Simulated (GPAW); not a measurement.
Planning a run of GPAW 26.7.0 on AlP (F-43m). The input:

```python
import json
import numpy as np
from gpaw.mpi import world
from gpaw.response.g0w0 import G0W0

gw = G0W0('full.gpw',
    filename='gw',
    kpts=[0, 5],
    bands=(2, 6),
    ecut=150,
    nbands=170,
    integrate_gamma='WS',
    ppa=True)
gw.calculate()
res = {mode: {k: v for k, v in r.items() if k != 'sigma_eskwn'}
       for mode, r in gw.all_results.items()}

if world.rank == 0:
    with open('result.json', 'w') as f:
        json.dump(res, f, default=lambda x: x.tolist())
```

```sh
mpirun -n 8 gpaw python run.py
```

The stored states that it reads are on a 4×4×4 mesh. The structure is cubic, space group F-43m (No. 216). Conventional cell: a = 5.473 Å, b = 5.473 Å, c = 5.473 Å, α = 90.00°, β = 90.00°, γ = 90.00°. Al has 4 P at 2.37 Å nearest. P has 4 Al at 2.37 Å nearest. Farther neighbours are not listed.

Q: Estimate wall time and host memory on 8 MPI ranks of Arm Neoverse V1, shared host.

It took 18 s; on shared hardware allow 9.2 s to 37 s. Peak host memory was 2.0 GiB.

The screening grows as filled bands × empty bands × pairs of k points, times the square of the screening basis for the matrix.

[Paths, hosts, dates, memory and timing lines, banners, echoed tables and standing remarks are left out of the program output.]

[Logs are printed without paths, hosts, clocks, repeated set-up lines and the standing remarks that a program may print on its own settings, such as how far it seeks lower states.]

[Runs of the session that timed out or met a known fault of the program may be left out.]

[Hosts, paths, dates, database ids (printed as entryN), source tags and the programs' standing remarks are cut or masked in the printed files.]
